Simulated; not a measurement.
# The substitutional impurity In_Ga in GaN (P6_3mc) at charge 0, part 2 of 2

Wanted: the geometry of In_Ga at charge 0 in GaN (P6_3mc), and the states that it brings. We take a cell of 72 host atoms with 1 Ga taken out and 1 In put in.

Plane-wave PAW DFT, r2SCAN; relaxation and single points of a defect supercell.

So far: The structure; Relaxing the atoms, r2SCAN.

### Step 3. Single point on the relaxed structure

Level of this step: plane-wave PAW DFT, r2SCAN; single point of a neutral defect supercell on the structure relaxed with r2SCAN; PAW set soft_1.

The relaxed structure is kept and the sampling changed to a 2×2×2 shifted mesh. This run also reports how far each state near the gap is spread.

The sampling is now a 2×2×2 shifted mesh.

File q0.point/input.yaml:

```yaml
crystal:
  checkpoint: "../q0.relax.run"
  host: checkpoint
basis:
  ecutwfc: 500
  xc_grid: 2
hamiltonian:
  xc: r2scan
  pseudopotentials: { kind: paw, paw: { folder: soft_1 } }
kpoints:
  mp_grid: { grid: [2, 2, 2], shift: [0.5, 0.5, 0.5] }
scf:
  occupations: { method: fermi_dirac, width: 0.01 }
  max_iter: 60
output:
  forces: true
  eigenvalues: true
  charged_corrections:
    epsilon: [5.83, 5.83, 6.02]
    static_epsilon: [10.1, 10.1, 11.19]
    defect_position: [0.444444, 0.555556, 0.499553]
  eigenstates: { localisation: true }
  populations: true
  band_densities: [{ bands: [v1, v1] }, { bands: [c1, c1] }]
  write_density: true
  write_potential: true
  volumetric_format: npy
checkpoint:
  read: "../q0.relax.run"
  write: "../q0.point.run"
  compress: false
  write_wavefunctions: false
  write_every: 100000
```

Launch:

```console
$ dft run input.yaml --threads 8 --pin off --max-ram 15073MiB --backend cpu --events-out ev --progress --plain --runs-dir out
```

Numbers of over 12 decimals in the logs are rounded to 6 here.

Log:

```text
[...]
crystal.checkpoint: the structure is that of <dir>, a `relax` run, at its step 6: its result, under r2scan at a charge of 0 e; 72 atoms read, 0 with a starting moment; crystal.structure_sha256 for this input is
[...]
Crystal: 72 atoms, lattice volume = 818.845 Å³
Basis set: ecut = 500 eV, 20899 PW (Γ), exchange–correlation on 144×144×160 points (8 copies of the dense FFT grid, shifted against one another)
Bands: 396, of which v1, the nominal top of the filled ones, is band 324 counted from 1 (323 counted from 0)
Symmetry: 1 space group operations
[...]
k-points: 4 of 8 (time reversal used)
[...]
Stability of the state it starts from, as read at its close in the unpolarized treatment: not read negative (Ritz values of 1 − χ₀K, real part plus size of imaginary part, from 1.0 to 1.3, by its mixing steps under no symmetry)
[...]
SCF iter   7: F=-152170.087243 eV  HF=-152170.087243 eV  |F-HF|=1.40e-8  |Δ(HF+E_count)|=   7.56e-8  Δρ=1.98e-6  dr2=2.98e-8  dr2_τ=3.77e-9  ethr=1.54e-11  ⟨swp⟩=7.5  Hψ=8712  notcnv=0
SCF 1 converged in 7 iterations: F = -152170.087243 eV  dr2 = 2.98e-8
[...]
SCF converged after 7 iterations
Free energy (F): -152170.087243 eV
[...]
Internal energy: -152170.087243 eV  (E = F + TS)
E sigma→0 (E₀):  -152170.087243 eV
Fermi energy:    11.154516 eV
[...]
--- Forces (eV/Å), atoms counted from 1 ---
  atom   1  Ga    -0.01198474     0.00201178     0.00252666
  atom   2  Ga    -0.00435982    -0.01667923     0.00343947
  [... 7 atoms left out ...]
  atom  10  Ga     0.00810644    -0.00764212     0.00192926
  atom  11  N      0.00532555     0.04868048    -0.02511833
  [... 14 atoms left out ...]
  atom  26  Ga     0.01195011     0.00214773     0.00259347
  [... 7 atoms left out ...]
  atom  34  In     0.01797924    -0.01158369     0.00692508
  atom  35  N      0.04805028    -0.02475039    -0.01436917
  atom  36  N     -0.01276506     0.00959636     0.00132116
  [... 3 atoms left out ...]
  atom  40  N     -0.01339482     0.01155888     0.03375409
  [... 2 atoms left out ...]
  atom  43  N     -0.03696409    -0.02818217    -0.02212728
  [... 14 atoms left out ...]
  atom  58  Ga     0.00199958    -0.01338624     0.00276492
  [... 14 atoms left out ...]
  max |Σ_I F_I| component: 9.46e-3 eV/Å
--- Band table (eV) ---
[...]
[... further k-points left out ...]
--- Löwdin populations: 72 sites ---
  site symbol       q [e]
     0     Ga     12.1481
     1     Ga     12.1540
  [... 7 atoms left out ...]
     9     Ga     12.1543
    10      N      5.8483
  [... 14 atoms left out ...]
    25     Ga     12.1541
  [... 7 atoms left out ...]
    33     In     11.9753
    34      N      5.8487
    35      N      5.8202
  [... 3 atoms left out ...]
    39      N      5.8454
  [... 2 atoms left out ...]
    42      N      5.8483
  [... 14 atoms left out ...]
    57     Ga     12.1541
  [... 14 atoms left out ...]
  spilling = 0.001764 (of n_electrons = 648.000000)
--- Band densities, each state counted as filled ---
  window                                       electrons  max residual (eV)  cut levels
  bands: [v1, v1]                               2.000000             1.6e-9           0
  bands: [c1, c1]                               2.000000             1.3e-4           0
```

It took 99 s on 8 threads of Arm Neoverse V1, shared host; peak memory 7.3 GiB; 13 min of CPU time.

Under r2SCAN at a 2×2×2 shifted mesh the largest force component on this structure is 0.05 eV/Å.

States next to the filling edge at the first k-point, on the run's own zero (eigenstates.tsv). The participation number counts the atoms that a state is spread over, of 72; bands count from 0.

```tsv
spin	band	energy (eV)	occupation	participation	largest share on	share
both	318	8.973	2.00	41.1	N35	0.05
both	319	9.007	2.00	40.6	N11	0.05
both	320	9.041	2.00	43.6	N35	0.05
both	321	9.073	2.00	44.3	N4	0.04
both	322	9.277	2.00	46.8	N40	0.04
both	323	9.334	2.00	42.7	N35	0.06
both	324	13.408	0.00	66.5	In34	0.03
both	325	14.137	0.00	48.5	In34	0.06
both	326	14.254	0.00	60.1	N19	0.03
both	327	14.485	0.00	57.3	In34	0.04
both	328	14.539	0.00	69.4	Ga53	0.02
```

Under r2SCAN at the first k-point of a 2×2×2 shifted mesh, the highest filled state is spread over 43 of 72 atoms, and the lowest empty one, 4.07 eV above it, is spread over 66 of 72 atoms.

Löwdin populations of the atoms near the centre, and their excess over far atoms of the same element, which can also hold differences between inequivalent host sites (the log counts sites from 0):

```tsv
atom	distance from the centre (Å)	electrons	excess
In34	0.01	11.975	-
N35	2.09	5.849	0.028
N11	2.10	5.848	0.027
N43	2.10	5.848	0.027
N40	2.11	5.845	0.024
Ga26	3.20	12.154	0.006
Ga58	3.20	12.154	0.006
Ga2	3.21	12.154	0.006
```

Smooth density of the highest filled band in the ac plane at fractional y = 0.556, through the centre, with atoms of Ga and N and In within 0.45 Å of it.

Ten steps, logarithmic in the rise over the least value, from '_' (0.00 × 1e-2 Å⁻³) to '@' (3.81 × 1e-2 Å⁻³), each cell a mean:
```
--::==++----======--::==++----==++==--::==++----======
--::____..--==++++==::____..--==++++--::____..--==++++
::..______..::----::..______::------::..______::------
____________........__________......____________......
__..____....____....::..__..::..____....______..______
::----::==--::..::==++++==++++--....--==--::----::....
==####**%%**--..::++%%@@%%@@##==::::==####**##**--..::
++##@@%%@@**==..::++##%%%%@@**==..::++##%%%%@@**==..::
--++++==++==::____::==----++==::__..--++++==**==::__..
......__......______..____....______....____....______
....::::..........::--------::::....__..::::::........
----##%%++::--------++####**==------::--##%%++--------
==--++**----++++++====****++--++++++==--++**====++++++
++--....::==++****==::::::..==++****++--....::==++**++
--::____..--======--::____..--======--::..__..--======
..________....::::..________..::::::..________........
__..______..______....____....________..______..______
--==--::==--::....--====--====::....--==--::==--::....
++##%%##%%**==..::++%%%%##@@##==::::++##%%**%%**==..::
++%%@@@@@@##==..::**%%@@@@@@##==::::++%%@@@@@@##==..::
==++++++**++--..::==****++**++--....==++**==**++--....
..::..__::::..____..::..__::::..____..::..__::::..____
____......____..____....::..____..______......________
::::**##==::::::::::::**##==::::--::::::++##==::::::::
```
Columns run along a (9.5 Å), rows up along c (10.4 Å). Atoms in or near the plane, at fractional coordinates: Ga at (0.11, 0.50), N at (0.11, 0.19), Ga at (0.11, 0.00), N at (0.11, 0.69), In at (0.44, 0.50), N at (0.44, 0.19), Ga at (0.44, 0.00), N at (0.44, 0.70), Ga at (0.78, 0.50), N at (0.78, 0.19), Ga at (0.78, 0.00), N at (0.78, 0.69).

Smooth density of the lowest empty band in the ac plane at fractional y = 0.556, through the centre, with atoms of Ga and N and In within 0.45 Å of it.

Ten even steps from '_' (-0.009 Å⁻³) to '@' (0.058 Å⁻³), each cell a mean:
```
......................................................
......................................................
......................................................
......................................................
......................................................
........................::........................::..
..::--==--..........::====--..........::====--........
..::==**==..........::##@@++..........::++++--........
....::--::............::--::............::--::........
......................................................
................::::::......::::......................
....____..........::....__..::............__..........
......................................................
......................::::............................
......................::::............................
......................................................
......................................................
........................::............................
..::--==--..........::==++--..........::--==--........
..::==++--..........::==++--..........::==++--........
....::::::............::::::............::::::........
......................................................
......................................................
....____..............____................__..........
```
Columns run along a (9.5 Å), rows up along c (10.4 Å). Atoms in or near the plane, at fractional coordinates: Ga at (0.11, 0.50), N at (0.11, 0.19), Ga at (0.11, 0.00), N at (0.11, 0.69), In at (0.44, 0.50), N at (0.44, 0.19), Ga at (0.44, 0.00), N at (0.44, 0.70), Ga at (0.78, 0.50), N at (0.78, 0.19), Ga at (0.78, 0.00), N at (0.78, 0.69).

Electrostatic potential energy in the ac plane at fractional y = 0.556, through the centre, with atoms of Ga and N and In within 0.45 Å of it. With pseudopotentials it is smooth inside the atoms' cores, unlike the true potential.

Ten even steps from '0' (-33 eV) to '9' (38 eV), each cell a mean:
```
558975566558975566558975566
555545666555545666555555666
665556666665556666665556666
666666666666666666666666666
566666555566666555566666555
555555544554345544555555544
541025555530015555541025555
630015655640025655630015555
653246666654456666653246666
655456666554445666655455666
556755566521113566556765566
469985565410102566569985566
569974566410013566558975566
555545666532234566555555666
665556666655556666665556666
666666666666666666666666666
566666555666666555566666555
565555544565455544565555544
541025555541025555541025555
630015555630015555630015555
653246666653246666653246666
655455666655455666655455666
556755566556755566556755566
569985566569985566569985566
```
Columns run along a (9.5 Å; values clipped at the 3rd and 97th percentile), rows up along c (10.4 Å). Atoms in or near the plane, at fractional coordinates: Ga at (0.11, 0.50), N at (0.11, 0.19), Ga at (0.11, 0.00), N at (0.11, 0.69), In at (0.44, 0.50), N at (0.44, 0.19), Ga at (0.44, 0.00), N at (0.44, 0.70), Ga at (0.78, 0.50), N at (0.78, 0.19), Ga at (0.78, 0.00), N at (0.78, 0.69).

### Step 4. Results

* charge: 0
* total moment: none, the run has no spin polarisation
* energy gained in the first finished relaxation of this state as set up: 3.15 eV, from the randomly displaced start
* largest displacement from the ideal sites: 0.16 Å
* neighbours of In34: N 2.10, N 2.10, N 2.10, N 2.11, Ga 3.20, Ga 3.20, N 3.21, Ga 3.21, Ga 3.21, Ga 3.21, Ga 3.21, Ga 3.21, Ga 3.21, Ga 3.22 Å
* move of In34 off its site: 0.01 Å
* highest filled state at the first k-point: spread over 43 of 72 atoms
* lowest empty state at the first k-point: 4.07 eV above it, spread over 66 of 72 atoms

In words: At charge 0 the cell relaxes by 3.15 eV from its start (a figure that depends in part on that start) in its first finished relaxation; after the last one (r2SCAN) atoms stand up to 0.16 Å from the ideal sites; at the first k-point the highest filled state is spread over 43 of 72 atoms and the lowest empty one lies 4.07 eV above it. place-levels (r2SCAN) holds charge 0 at 0 μB, and puts (+1/0) at 0.00 eV (with band filling) and (0/−1) at 2.37 eV (with band filling) above the valence top, with a gap of 2.35 eV. The energy fell by 3.145 eV from the randomly displaced start; against the sites as typed, N40 ends farthest off, by 0.16 Å, once the mean shift is taken out. Keep in mind: r2SCAN makes the gap too small and tends to spread out bound carriers; spin–orbit coupling, which can matter with heavy atoms, is left out.

[Logs are printed without paths, hosts, clocks, repeated set-up lines and the standing remarks that a program may print on its own settings, such as how far it seeks lower states.]

[Hosts, paths, dates, database ids (printed as entryN), source tags and the programs' standing remarks are cut or masked in the printed files.]

[A defect's name tells the site on which it was built; relaxed atoms can leave that site.]

[For some hosts the program warned that the k-mesh of the response run may be too coarse for force constants and the static dielectric constant; such warnings are not shown here.]
